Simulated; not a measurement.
# Preparing KAsF6 (R-3) as a host crystal, part 2 of 3

Aim: the runs on the perfect crystal KAsF6 (R-3) that a defect calculation needs first.

Plane-wave PAW DFT, PBEsol; single point of the host's primitive cell on a dense mesh (the session's first sound run).

So far: Set-up; Primitive cell on a dense mesh; Self-consistent run.

## 4. Defect free supercell relaxed from its symmetric sites

This cell, the one that will hold the defects, is built from the relaxed host. Its coarser k-points can move the atoms a little, so it is relaxed from the symmetric sites, as the reference for the test of stability.

This step: plane-wave PAW DFT, PBEsol; relaxation of the defect-free supercell from its symmetric sites.

Input file pristine.symmetric/input.yaml:

```yaml
crystal:
  lattice:
    - [7.4595464627, 4.3067711583, 4.8216464717]
    - [-7.4595464627, 4.3067711583, 4.8216464717]
    - [0.0, -8.6135423166, 4.8216464717]
  atoms:
    - { symbol: K, position: [0.25, 0.25, 0.25] }
    - { symbol: As, position: [0.0, 0.0, 0.0] }
    - { symbol: F, position: [0.1387941429, 0.4622065754, 0.1119757348] }
    - { symbol: F, position: [0.1119757348, 0.1387941429, 0.4622065754] }
    - { symbol: F, position: [0.0377934246, 0.3880242652, 0.3612058571] }
    - { symbol: F, position: [0.3880242652, 0.3612058571, 0.0377934246] }
    - { symbol: F, position: [0.3612058571, 0.0377934246, 0.3880242652] }
    - { symbol: F, position: [0.4622065754, 0.1119757348, 0.1387941429] }
    - { symbol: K, position: [0.25, 0.25, 0.75] }
    - { symbol: As, position: [0.0, 0.0, 0.5] }
    - { symbol: F, position: [0.1387941429, 0.4622065754, 0.6119757348] }
    - { symbol: F, position: [0.1119757348, 0.1387941429, 0.9622065754] }
    - { symbol: F, position: [0.0377934246, 0.3880242652, 0.8612058571] }
    - { symbol: F, position: [0.3880242652, 0.3612058571, 0.5377934246] }
    - { symbol: F, position: [0.3612058571, 0.0377934246, 0.8880242652] }
    - { symbol: F, position: [0.4622065754, 0.1119757348, 0.6387941429] }
    - { symbol: K, position: [0.25, 0.75, 0.25] }
    - { symbol: As, position: [0.0, 0.5, 0.0] }
    - { symbol: F, position: [0.1387941429, 0.9622065754, 0.1119757348] }
    - { symbol: F, position: [0.1119757348, 0.6387941429, 0.4622065754] }
    - { symbol: F, position: [0.0377934246, 0.8880242652, 0.3612058571] }
    - { symbol: F, position: [0.3880242652, 0.8612058571, 0.0377934246] }
    - { symbol: F, position: [0.3612058571, 0.5377934246, 0.3880242652] }
    - { symbol: F, position: [0.4622065754, 0.6119757348, 0.1387941429] }
    - { symbol: K, position: [0.25, 0.75, 0.75] }
    - { symbol: As, position: [0.0, 0.5, 0.5] }
    - { symbol: F, position: [0.1387941429, 0.9622065754, 0.6119757348] }
    - { symbol: F, position: [0.1119757348, 0.6387941429, 0.9622065754] }
    - { symbol: F, position: [0.0377934246, 0.8880242652, 0.8612058571] }
    - { symbol: F, position: [0.3880242652, 0.8612058571, 0.5377934246] }
    - { symbol: F, position: [0.3612058571, 0.5377934246, 0.8880242652] }
    - { symbol: F, position: [0.4622065754, 0.6119757348, 0.6387941429] }
    - { symbol: K, position: [0.75, 0.25, 0.25] }
    - { symbol: As, position: [0.5, 0.0, 0.0] }
    - { symbol: F, position: [0.6387941429, 0.4622065754, 0.1119757348] }
    - { symbol: F, position: [0.6119757348, 0.1387941429, 0.4622065754] }
    - { symbol: F, position: [0.5377934246, 0.3880242652, 0.3612058571] }
    - { symbol: F, position: [0.8880242652, 0.3612058571, 0.0377934246] }
    - { symbol: F, position: [0.8612058571, 0.0377934246, 0.3880242652] }
    - { symbol: F, position: [0.9622065754, 0.1119757348, 0.1387941429] }
    - { symbol: K, position: [0.75, 0.25, 0.75] }
    - { symbol: As, position: [0.5, 0.0, 0.5] }
    - { symbol: F, position: [0.6387941429, 0.4622065754, 0.6119757348] }
    - { symbol: F, position: [0.6119757348, 0.1387941429, 0.9622065754] }
    - { symbol: F, position: [0.5377934246, 0.3880242652, 0.8612058571] }
    - { symbol: F, position: [0.8880242652, 0.3612058571, 0.5377934246] }
    - { symbol: F, position: [0.8612058571, 0.0377934246, 0.8880242652] }
    - { symbol: F, position: [0.9622065754, 0.1119757348, 0.6387941429] }
    - { symbol: K, position: [0.75, 0.75, 0.25] }
    - { symbol: As, position: [0.5, 0.5, 0.0] }
    - { symbol: F, position: [0.6387941429, 0.9622065754, 0.1119757348] }
    - { symbol: F, position: [0.6119757348, 0.6387941429, 0.4622065754] }
    - { symbol: F, position: [0.5377934246, 0.8880242652, 0.3612058571] }
    - { symbol: F, position: [0.8880242652, 0.8612058571, 0.0377934246] }
    - { symbol: F, position: [0.8612058571, 0.5377934246, 0.3880242652] }
    - { symbol: F, position: [0.9622065754, 0.6119757348, 0.1387941429] }
    - { symbol: K, position: [0.75, 0.75, 0.75] }
    - { symbol: As, position: [0.5, 0.5, 0.5] }
    - { symbol: F, position: [0.6387941429, 0.9622065754, 0.6119757348] }
    - { symbol: F, position: [0.6119757348, 0.6387941429, 0.9622065754] }
    - { symbol: F, position: [0.5377934246, 0.8880242652, 0.8612058571] }
    - { symbol: F, position: [0.8880242652, 0.8612058571, 0.5377934246] }
    - { symbol: F, position: [0.8612058571, 0.5377934246, 0.8880242652] }
    - { symbol: F, position: [0.9622065754, 0.6119757348, 0.6387941429] }
basis:
  ecutwfc: 420
  xc_grid: 2
hamiltonian:
  xc: pbesol
kpoints:
  mp_grid: { grid: [1, 1, 1] }
scf:
  occupations: { method: fermi_dirac, width: 0.01 }
  max_iter: 80
output:
  forces: true
relax:
  f_tol: 0.01
  max_steps: 60
  escape_saddle: false
checkpoint:
  write: "../pristine.symmetric.run"
  compress: false
  write_wavefunctions: false
  write_every: 100000
```

Run with:

```console
$ dft run input.yaml --threads 4 --pin off --max-ram 7536MiB --backend cpu --events-out ev --progress --plain --runs-dir out
```

Numbers of over 12 decimals in the logs are rounded to 6 here.

What it wrote:

```text
[... repeated set-up lines and file paths are left out, and long positions are rounded to six places ...]
[...]
Crystal: 64 atoms, lattice volume = 929.417 Å³
Basis set: ecut = 420 eV, 18215 PW (Γ), exchange–correlation on 144×144×144 points (8 copies of the dense FFT grid, shifted against one another)
Bands: 328, of which v1, the nominal top of the filled ones, is band 264 counted from 1 (263 counted from 0)
Symmetry: 48 space group operations
[...]
k-points: 1
[...]
SCF iter   1: F=—  HF=-89076.981456 eV  |F-HF|=—  |Δ(HF+E_count)|=         —  Δρ=1.17e-2  dr2=7.81e-1  ethr=1.77e-3  ⟨swp⟩=5.0  Hψ=1260  notcnv=0  defer=34
[...]
SCF iter   6: F=-89076.736197 eV  HF=-89076.736197 eV  |F-HF|=5.23e-7  |Δ(HF+E_count)|=   1.64e-5  Δρ=6.58e-6  dr2=5.40e-7  ethr=4.73e-10  ⟨swp⟩=4.0  Hψ=971  notcnv=0
SCF 1 converged in 6 iterations: F = -89076.736197 eV  dr2 = 5.40e-7
[...]
relax step   1: F+E_penalty+E_count = -89076.73619734 eV  Δ(F+E_penalty+E_count) = +0.000e0 eV  max|allowed force component| = 4.107e-3 eV/Å  Δτ_max = 0.0000 Å  (6 SCF iters, dr2 threshold 2.50e-6 eV, accepted)
[...]
iter 1 solved again at ethr=1.02e-10 eV; its pass at ethr=3.10e-3 eV (dr2=5.38e-7 eV) is discarded
[...]
SCF iter   3: F=-89076.736197 eV  HF=-89076.736197 eV  |F-HF|=4.15e-9  |Δ(HF+E_count)|=   3.02e-7  Δρ=2.08e-6  dr2=3.64e-8  ethr=1.89e-11  ⟨swp⟩=2.0  Hψ=1021  notcnv=0
SCF 2 converged in 3 iterations: F = -89076.736197 eV  dr2 = 3.64e-8
relax step   2: F+E_penalty+E_count = -89076.73619747 eV  Δ(F+E_penalty+E_count) = -1.298e-7 eV  max|allowed force component| = 4.132e-3 eV/Å  Δτ_max = 0.0000 Å  (3 SCF iters, accepted)
SCF converged after 3 iterations
Free energy (F): -89076.736197 eV
[...]
Internal energy: -89076.736197 eV  (E = F + TS)
E sigma→0 (E₀):  -89076.736197 eV
Fermi energy:    3.163652 eV
[...]
--- Forces (eV/Å), atoms counted from 1 ---
  atom   1  K      0.00000000    -0.00000000     0.00000000
  atom   2  As     0.00000000     0.00000000     0.00000000
  atom   3  F     -0.00413168     0.00066568     0.00004953
  atom   4  F      0.00148935    -0.00391098     0.00004953
  atom   5  F     -0.00264233    -0.00324530    -0.00004953
  atom   6  F     -0.00148935     0.00391098    -0.00004953
  atom   7  F      0.00413168    -0.00066568    -0.00004953
  atom   8  F      0.00264233     0.00324530     0.00004953
  atom   9  K      0.00000000     0.00000000     0.00000000
  atom  10  As     0.00000000     0.00000000     0.00000000
  atom  11  F     -0.00413168     0.00066568     0.00004953
  atom  12  F      0.00148935    -0.00391098     0.00004953
  atom  13  F     -0.00264233    -0.00324530    -0.00004953
  atom  14  F     -0.00148935     0.00391098    -0.00004953
  atom  15  F      0.00413168    -0.00066568    -0.00004953
  atom  16  F      0.00264233     0.00324530     0.00004953
  atom  17  K     -0.00000000    -0.00000000     0.00000000
  atom  18  As     0.00000000     0.00000000     0.00000000
  atom  19  F     -0.00413168     0.00066568     0.00004953
  atom  20  F      0.00148935    -0.00391098     0.00004953
  atom  21  F     -0.00264233    -0.00324530    -0.00004953
  atom  22  F     -0.00148935     0.00391098    -0.00004953
  atom  23  F      0.00413168    -0.00066568    -0.00004953
  atom  24  F      0.00264233     0.00324530     0.00004953
  atom  25  K      0.00000000     0.00000000     0.00000000
  atom  26  As     0.00000000     0.00000000     0.00000000
  atom  27  F     -0.00413168     0.00066568     0.00004953
  atom  28  F      0.00148935    -0.00391098     0.00004953
  atom  29  F     -0.00264233    -0.00324530    -0.00004953
  atom  30  F     -0.00148935     0.00391098    -0.00004953
  atom  31  F      0.00413168    -0.00066568    -0.00004953
  atom  32  F      0.00264233     0.00324530     0.00004953
  atom  33  K     -0.00000000     0.00000000     0.00000000
  atom  34  As     0.00000000    -0.00000000    -0.00000000
  atom  35  F     -0.00413168     0.00066568     0.00004953
  atom  36  F      0.00148935    -0.00391098     0.00004953
  atom  37  F     -0.00264233    -0.00324530    -0.00004953
  atom  38  F     -0.00148935     0.00391098    -0.00004953
  atom  39  F      0.00413168    -0.00066568    -0.00004953
  atom  40  F      0.00264233     0.00324530     0.00004953
[...]
atom  53  F     -0.00264233    -0.00324530    -0.00004953
  atom  54  F     -0.00148935     0.00391098    -0.00004953
  atom  55  F      0.00413168    -0.00066568    -0.00004953
  atom  56  F      0.00264233     0.00324530     0.00004953
  atom  57  K     -0.00000000     0.00000000     0.00000000
  atom  58  As     0.00000000    -0.00000000     0.00000000
  atom  59  F     -0.00413168     0.00066568     0.00004953
  atom  60  F      0.00148935    -0.00391098     0.00004953
  atom  61  F     -0.00264233    -0.00324530    -0.00004953
  atom  62  F     -0.00148935     0.00391098    -0.00004953
  atom  63  F      0.00413168    -0.00066568    -0.00004953
  atom  64  F      0.00264233     0.00324530     0.00004953
  max |Σ_I F_I| component: 1.30e-17 eV/Å
--- Relaxed structure (2 steps of the walk, 2 accepted, 0 SCFs on fresh bases) ---
  F+E_penalty+E_count = -89076.73619747 eV   max|allowed force component| = 4.132e-3 eV/Å
  atoms:
    - { symbol: K, position: [0.25, 0.25, 0.25] }
    - { symbol: As, position: [0.0, 0.0, 0.0] }
    - { symbol: F, position: [0.138794, 0.4622065754, 0.111976] }
    - { symbol: F, position: [0.111976, 0.138794, 0.4622065754] }
    - { symbol: F, position: [0.037793, 0.3880242652, 0.3612058571] }
    - { symbol: F, position: [0.3880242652, 0.3612058571, 0.037793] }
    - { symbol: F, position: [0.361206, 0.037793, 0.3880242652] }
    - { symbol: F, position: [0.4622065754, 0.111976, 0.138794] }
    - { symbol: K, position: [0.25, 0.25, 0.75] }
    - { symbol: As, position: [0.0, 0.0, 0.5] }
    - { symbol: F, position: [0.138794, 0.462207, 0.6119757348] }
    - { symbol: F, position: [0.111976, 0.138794, 0.9622065754] }
    - { symbol: F, position: [0.037793, 0.388024, 0.8612058571] }
    - { symbol: F, position: [0.388024, 0.361206, 0.5377934246] }
    - { symbol: F, position: [0.361206, 0.037793, 0.8880242652] }
    - { symbol: F, position: [0.462207, 0.111976, 0.6387941429] }
    - { symbol: K, position: [0.250000, 0.75, 0.250000] }
    - { symbol: As, position: [-2.7755575615628914e-17, 0.5, 0.0] }
    - { symbol: F, position: [0.138794, 0.9622065754, 0.1119757348] }
    - { symbol: F, position: [0.111976, 0.6387941429, 0.462207] }
    - { symbol: F, position: [0.037793, 0.888024, 0.361206] }
    - { symbol: F, position: [0.3880242652, 0.8612058571, 0.037793] }
    - { symbol: F, position: [0.361206, 0.5377934246, 0.388024] }
    - { symbol: F, position: [0.462207, 0.6119757348, 0.138794] }
    - { symbol: K, position: [0.25, 0.75, 0.75] }
    - { symbol: As, position: [0.0, 0.5, 0.5] }
    - { symbol: F, position: [0.138794, 0.9622065754, 0.6119757348] }
    - { symbol: F, position: [0.1119757348, 0.6387941429, 0.9622065754] }
    - { symbol: F, position: [0.037793, 0.8880242652, 0.861206] }
    - { symbol: F, position: [0.3880242652, 0.861206, 0.537793] }
    - { symbol: F, position: [0.361206, 0.537793, 0.8880242652] }
    - { symbol: F, position: [0.4622065754, 0.6119757348, 0.6387941429] }
    - { symbol: K, position: [0.75, 0.250000, 0.250000] }
    - { symbol: As, position: [0.5, -2.7755575615628914e-17, 0.0] }
    - { symbol: F, position: [0.6387941429, 0.462207, 0.1119757348] }
    - { symbol: F, position: [0.611976, 0.138794, 0.462207] }
    - { symbol: F, position: [0.5377934246, 0.388024, 0.361206] }
    - { symbol: F, position: [0.888024, 0.3612058571, 0.037793] }
    - { symbol: F, position: [0.861206, 0.037793, 0.388024] }
    - { symbol: F, position: [0.9622065754, 0.1119757348, 0.138794] }
    - { symbol: K, position: [0.75, 0.25, 0.75] }
    - { symbol: As, position: [0.5, 0.0, 0.5] }
    - { symbol: F, position: [0.6387941429, 0.4622065754, 0.6119757348] }
    - { symbol: F, position: [0.6119757348, 0.138794, 0.9622065754] }
    - { symbol: F, position: [0.537793, 0.3880242652, 0.8612058571] }
    - { symbol: F, position: [0.888024, 0.3612058571, 0.537793] }
    - { symbol: F, position: [0.861206, 0.037793, 0.8880242652] }
    - { symbol: F, position: [0.9622065754, 0.1119757348, 0.638794] }
    - { symbol: K, position: [0.75, 0.75, 0.25] }
    - { symbol: As, position: [0.5, 0.5, 0.0] }
    - { symbol: F, position: [0.6387941429, 0.9622065754, 0.111976] }
    - { symbol: F, position: [0.6119757348, 0.6387941429, 0.4622065754] }
    - { symbol: F, position: [0.537793, 0.888024, 0.361206] }
    - { symbol: F, position: [0.888024, 0.861206, 0.037793] }
    - { symbol: F, position: [0.861206, 0.537793, 0.3880242652] }
    - { symbol: F, position: [0.9622065754, 0.6119757348, 0.138794] }
    - { symbol: K, position: [0.75, 0.75, 0.75] }
    - { symbol: As, position: [0.5, 0.5, 0.5] }
    - { symbol: F, position: [0.6387941429, 0.9622065754, 0.6119757348] }
    - { symbol: F, position: [0.6119757348, 0.6387941429, 0.9622065754] }
    - { symbol: F, position: [0.537793, 0.888024, 0.861206] }
    - { symbol: F, position: [0.888024, 0.861206, 0.537793] }
    - { symbol: F, position: [0.861206, 0.537793, 0.8880242652] }
    - { symbol: F, position: [0.9622065754, 0.6119757348, 0.6387941429] }
```

Wall time 8.5 s (4 threads of Arm Neoverse V2, shared host); peak memory 1.2 GiB; 32 s of CPU time.

Hardly anything moved in the relaxation; the energy changed by under 0.2 meV an atom.

[end of part 2 of 3]

[Logs are printed without paths, hosts, clocks, repeated set-up lines and the standing remarks that a program may print on its own settings, such as how far it seeks lower states.]

[Hosts, paths, dates, database ids (printed as entryN), source tags and the programs' standing remarks are cut or masked in the printed files.]

[Runs of the host that timed out are not shown.]

[For some hosts the program warned that the k-mesh of the response run may be too coarse for force constants and the static dielectric constant; such warnings are not always shown.]
